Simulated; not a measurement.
# Charge state 0 of Nb_Be in BeH2 (Ibam), part 2 of 2

Aim: the structure, spin and electronic states of Nb_Be in BeH2 (Ibam) with charge 0. The model is a cell of 72 host atoms with 1 Be taken out and 1 Nb put in.

Plane-wave PAW DFT, PBEsol; relaxation and single points of a defect supercell.

So far: Set-up; Relaxation, PBEsol.

## 3. Single point on the relaxed structure

Level of this step: plane-wave PAW DFT, PBEsol; single point of a neutral defect supercell on the structure relaxed with PBEsol.

Defect states can disperse in a cell of this size, so the energy is taken again at a 2×2×2 shifted mesh, on the relaxed structure. This run also reports how far each state near the gap is spread, and the spin density at the nuclei.

The sampling is now a 2×2×2 shifted mesh.

q0_M1.point/input.yaml

```yaml
crystal:
  checkpoint: "../q0_M1.relax.run"
  host: checkpoint
basis:
  ecutwfc: 420
  xc_grid: 2
hamiltonian:
  xc: pbesol
kpoints:
  mp_grid: { grid: [2, 2, 2], shift: [0.5, 0.5, 0.5] }
magnetization:
  spin_polarized: true
  initial_magnetization: 1
  spin_locking: { lock_magnetization: hard }
scf:
  occupations: { method: fermi_dirac, width: 0.01 }
  max_iter: 100
output:
  forces: true
  eigenvalues: true
  charged_corrections:
    epsilon: [3.63, 3.74, 3.59]
    static_epsilon: [4.37, 5.16, 5.26]
    defect_position: [0.125, 0.625, 0.875]
  eigenstates: { localisation: true }
  populations: true
  efg: {}
checkpoint:
  read: "../q0_M1.relax.run"
  write: "../q0_M1.point.run"
  compress: false
  write_wavefunctions: false
  write_every: 100000
```

Started as:

```console
$ dft run input.yaml --threads 4 --pin off --max-ram 7536MiB --backend cpu --events-out ev --progress --plain --runs-dir out
```

Numbers of over 12 decimals in the logs are rounded to 6 here.

Output:

```text
[...]
crystal.checkpoint: the structure is that of <dir>, a `relax` run, at its step 7: its result, under pbesol at a charge of 0 e; 72 atoms read, 1 with a starting moment; crystal.structure_sha256 for this input is
Nb: output.efg is read without spin–orbit coupling, which moves field gradients at and beside such atoms by some per cent and up to a factor of two; PAW files take it under magnetization.noncollinear and magnetization.spin_orbit
[...]
Crystal: 72 atoms, lattice volume = 527.207 Å³
Basis set: ecut = 420 eV, 10305 PW (Γ), exchange–correlation on 160×120×144 points (8 copies of the dense FFT grid, shifted against one another)
Bands: 126, of which v1, the nominal top of the filled ones, is band 54 counted from 1 (53 counted from 0)
Symmetry: 1 space group operations
[...]
k-points: 4 of 8 (time reversal used)
[...]
Stability of the state it starts from, as read at its close in the collinear treatment: not read negative (Ritz values of 1 − χ₀K, real part plus size of imaginary part, from 1.0 to 1.2, by its mixing steps under no symmetry); [...]
Starting moments: Σ|m| = 1 μB on 1 of 72 sites; this step starts from the density that it was given
[...]
iter 1 solved again at ethr=8.62e-6 eV; its pass at ethr=3.10e-3 eV (dr2=9.23e-3 eV) is discarded
[...]
SCF iter   7: F=-7324.418945 eV  HF=-7324.418945 eV  |F-HF|=1.30e-9  |Δ(HF+E_count)|=   5.32e-8  Δρ=5.01e-7 (↑3.31e-7 ↓5.01e-7)  dr2=2.03e-9  dr2_m=4.75e-10  M=1.000 μB ∫|m|=1.117 μB  ethr=4.60e-11  ⟨swp⟩=3.5  Hψ=1901  notcnv=0
SCF 1 converged in 7 iterations: F = -7324.418945 eV  dr2 = 2.03e-9
[...]
SCF converged after 7 iterations
[...]
Magnetization: 1.0000 μB (54.0000 up, 53.0000 down)
Absolute magnetization: 1.1177 μB (∫|ρ↑−ρ↓|, with the PAW one-centre terms)
[...]
Per-site moments (μB) at R_I (Å): [(-1.3160625828175088e-6, 0.589147), (0.00032541, 0.587331), (-1.3925718210998596e-6, 0.589715), [... 69 left out ...]
Free energy (F): -7324.418945 eV
[...]
Internal energy: -7324.418945 eV  (E = F + TS)
E sigma→0 (E₀):  -7324.418945 eV
Fermi energy:    3.086325 (↑ 3.215300, ↓ 3.086296) eV
[...]
--- Forces (eV/Å), atoms counted from 1 ---
  atom   1  Be    -0.00491614     0.00989973     0.01364343
  atom   2  Be    -0.01469329    -0.00629171     0.00391749
  [... 2 atoms left out ...]
  atom   5  Nb    -0.01084334    -0.03121401    -0.02364914
  [... 15 atoms left out ...]
  atom  21  Be    -0.00539788    -0.00949600    -0.02174818
  [... 6 atoms left out ...]
  atom  28  H      0.00382169     0.00149688    -0.01267255
  [... 4 atoms left out ...]
  atom  33  H     -0.00740120    -0.01854705     0.02738848
  [... 3 atoms left out ...]
  atom  37  H      0.02514149     0.00422028     0.00217224
  [... 6 atoms left out ...]
  atom  44  H      0.01751766    -0.00944548    -0.00279535
  [... 1 atom left out ...]
  atom  46  H     -0.02949226     0.03975661    -0.00124709
  [... 2 atoms left out ...]
  atom  49  H     -0.00912664    -0.00315473    -0.00541186
  [... 3 atoms left out ...]
  atom  53  H      0.03195576    -0.04576919    -0.00251995
  [... 11 atoms left out ...]
  atom  65  H     -0.01341279    -0.00496501     0.02993783
  [... 7 atoms left out ...]
  max |Σ_I F_I| component: 9.41e-6 eV/Å
--- PAW observables at the nuclei: V_zz in 10²¹ V/m², potentials from the cell's mean, atoms counted from 1 ---
  [... 8 lines on atoms farther from the defect left out ...]
  atom   5  Nb V_zz =    +7.815010   η = 0.5491   by run symmetry: allowed
            electrostatic potential = -6127.657431 V   contact ρ = 540030.225366 e/Å³   contact ρ_s (e/Å³): all electrons -0.704360, valence -0.365724
  [... 30 lines on atoms farther from the defect left out ...]
  atom  21  Be V_zz =    +0.403958   η = 0.7834   by run symmetry: allowed
[...]
atom  28  H  V_zz =    -0.768977   η = 0.9824   by run symmetry: allowed
[...]
atom  33  H  V_zz =    -0.766145   η = 0.9738   by run symmetry: allowed
[...]
atom  37  H  V_zz =    +0.800735   η = 0.9565   by run symmetry: allowed
[...]
atom  44  H  V_zz =    +0.785246   η = 0.8879   by run symmetry: allowed
[...]
atom  46  H  V_zz =    +0.766662   η = 0.8880   by run symmetry: allowed
[...]
atom  49  H  V_zz =    +0.729949   η = 0.9776   by run symmetry: allowed
[...]
atom  53  H  V_zz =    +0.708040   η = 0.9994   by run symmetry: allowed
[...]
atom  65  H  V_zz =    +0.808460   η = 0.9362   by run symmetry: allowed
[...]
--- Band table (eV; the first three rows and the last of 8) ---
[...]
[... further k-points left out ...]
--- Löwdin populations: 72 sites ---
  site symbol       q [e]    m [muB]
     0     Be      0.5807    -0.0002
     1     Be      0.5834     0.0001
  [... 2 atoms left out ...]
     4     Nb     13.1481     0.9653
  [... 15 atoms left out ...]
    20     Be      0.5732    -0.0004
  [... 6 atoms left out ...]
    27      H      1.3190    -0.0121
  [... 4 atoms left out ...]
    32      H      1.3153    -0.0122
  [... 3 atoms left out ...]
    36      H      1.3271    -0.0113
  [... 6 atoms left out ...]
    43      H      1.5049     0.0039
  [... 1 atom left out ...]
    45      H      1.5028     0.0035
  [... 2 atoms left out ...]
    48      H      1.4936     0.0033
  [... 3 atoms left out ...]
    52      H      1.4912     0.0037
  [... 11 atoms left out ...]
    64      H      1.3299    -0.0114
  [... 7 atoms left out ...]
  spilling = 0.055988 (of n_electrons = 107.000000)
```

Wall time 42 s (4 threads of Arm Neoverse V1, shared host); peak memory 1.9 GiB.

Reading the cycles: dr2 is the Hartree energy of the density residual (eV), the measure of convergence; HF is the Harris–Foulkes estimate of the energy, which meets the free energy F at convergence.

Under PBEsol at a 2×2×2 shifted mesh the largest force component on this structure is 0.10 eV/Å.

From eigenstates.tsv, first k-point; energies on the run's zero. The participation number counts the atoms that a state is spread over, of 72; bands count from 0.

```csv
spin,band,energy (eV),occupation,participation,largest share on,share
down,47,-0.971,1.00,40.8,H33,0.05
down,48,-0.893,1.00,48.7,H71,0.05
down,49,-0.749,1.00,43.7,H33,0.06
down,50,-0.686,1.00,34.7,H65,0.08
down,51,-0.483,1.00,44.5,H33,0.04
down,52,2.550,1.00,5.9,Nb5,0.39
down,53,3.533,0.00,4.6,Nb5,0.45
down,54,4.034,0.00,13.2,Nb5,0.24
down,55,4.375,0.00,10.9,Nb5,0.27
down,56,4.510,0.00,12.9,Nb5,0.25
down,57,5.216,0.00,61.5,H69,0.03
up,48,-0.908,1.00,48.4,H71,0.04
up,49,-0.771,1.00,46.6,H28,0.04
up,50,-0.713,1.00,38.9,H65,0.06
up,51,-0.508,1.00,46.3,H25,0.04
up,52,2.300,1.00,4.7,Nb5,0.45
up,53,2.532,1.00,4.3,Nb5,0.47
up,54,3.898,0.00,12.0,Nb5,0.26
up,55,4.181,0.00,9.7,Nb5,0.29
up,56,4.324,0.00,11.2,Nb5,0.27
up,57,5.205,0.00,61.8,H69,0.03
up,58,5.345,0.00,63.7,H48,0.03
```

Under PBEsol at the first k-point of a 2×2×2 shifted mesh, the highest filled state is spin down, spread over 6 of 72 atoms, and the lowest empty one, 0.98 eV above it, is spin down, spread over 5 of 72 atoms.

Valence electrons by atom (Löwdin), nearest atoms first, with the excess over far atoms of the same element, which can also hold differences between inequivalent host sites (the log counts sites from 0):

```csv
atom,distance from the centre (Å),electrons,excess
Nb5,0.03,13.148,-
H65,1.82,1.330,-0.254
H37,1.82,1.327,-0.257
H33,1.83,1.315,-0.269
H28,1.84,1.319,-0.265
H53,2.27,1.491,-0.093
H49,2.28,1.494,-0.090
H46,2.31,1.503,-0.081
```

The largest moments in the atoms' spheres: Nb5 0.29, H28 0.00, H33 0.00, H65 0.00, H37 0.00, H62 0.00 μB.

Isotropic hyperfine couplings from the contact spin densities (Fermi contact term with core polarisation, no dipolar part), the largest:

```csv
atom,isotope,distance from the centre (Å),contact spin density (e/Å³),A (MHz)
Nb5,93Nb,0.03,-0.704,-114.5
H65,1H,1.82,-0.0353,-23.4
H37,1H,1.82,-0.0352,-23.3
H33,1H,1.83,-0.0351,-23.3
H28,1H,1.84,-0.0348,-23.0
H62,1H,3.52,0.00909,6.0
H69,1H,3.51,0.00890,5.9
H32,1H,3.50,0.00883,5.9
H58,1H,3.51,0.00876,5.8
H35,1H,3.21,0.00428,2.8
```

## 4. What came out

| Item | Value |
| --- | --- |
| charge | 0 |
| total moment | 1.00 μB, locked in the input |
| energy gained in the first finished relaxation of this state as set up | 6.59 eV, from the randomly displaced start |
| largest displacement from the ideal sites | 0.43 Å |
| neighbours of Nb5 | H 1.82, H 1.82, H 1.83, H 1.83, H 2.25, H 2.26 Å |
| move of Nb5 off its site | 0.03 Å |
| highest filled state at the first k-point | spin down, spread over 6 of 72 atoms |
| lowest empty state at the first k-point | 0.98 eV above it, spin down, spread over 5 of 72 atoms |
| largest contact hyperfine coupling | -115 MHz (93Nb, Nb5) |

What this shows: At charge 0 the cell relaxes by 6.59 eV from its start (a figure that depends in part on that start) in its first finished relaxation; after the last one (PBEsol) atoms stand up to 0.43 Å from the ideal sites; at the first k-point the highest filled state is spread over 6 of 72 atoms and the lowest empty one lies 0.98 eV above it. The energy fell by 6.585 eV from the randomly displaced start; against the sites as typed, H28 ends farthest off, by 0.43 Å. Keep in mind: the images are only 8.0 Å apart; PBEsol makes the gap too small and tends to spread out bound carriers.

[Logs are printed without paths, hosts, clocks, repeated set-up lines and the standing remarks that a program may print on its own settings, such as how far it seeks lower states.]

[Hosts, paths, dates, database ids (printed as entryN), source tags and the programs' standing remarks are cut or masked in the printed files.]

[A defect's name tells the site on which it was built; relaxed atoms can leave that site.]

[For some hosts the program warned that the k-mesh of the response run may be too coarse for force constants and the static dielectric constant; such warnings are not shown here.]
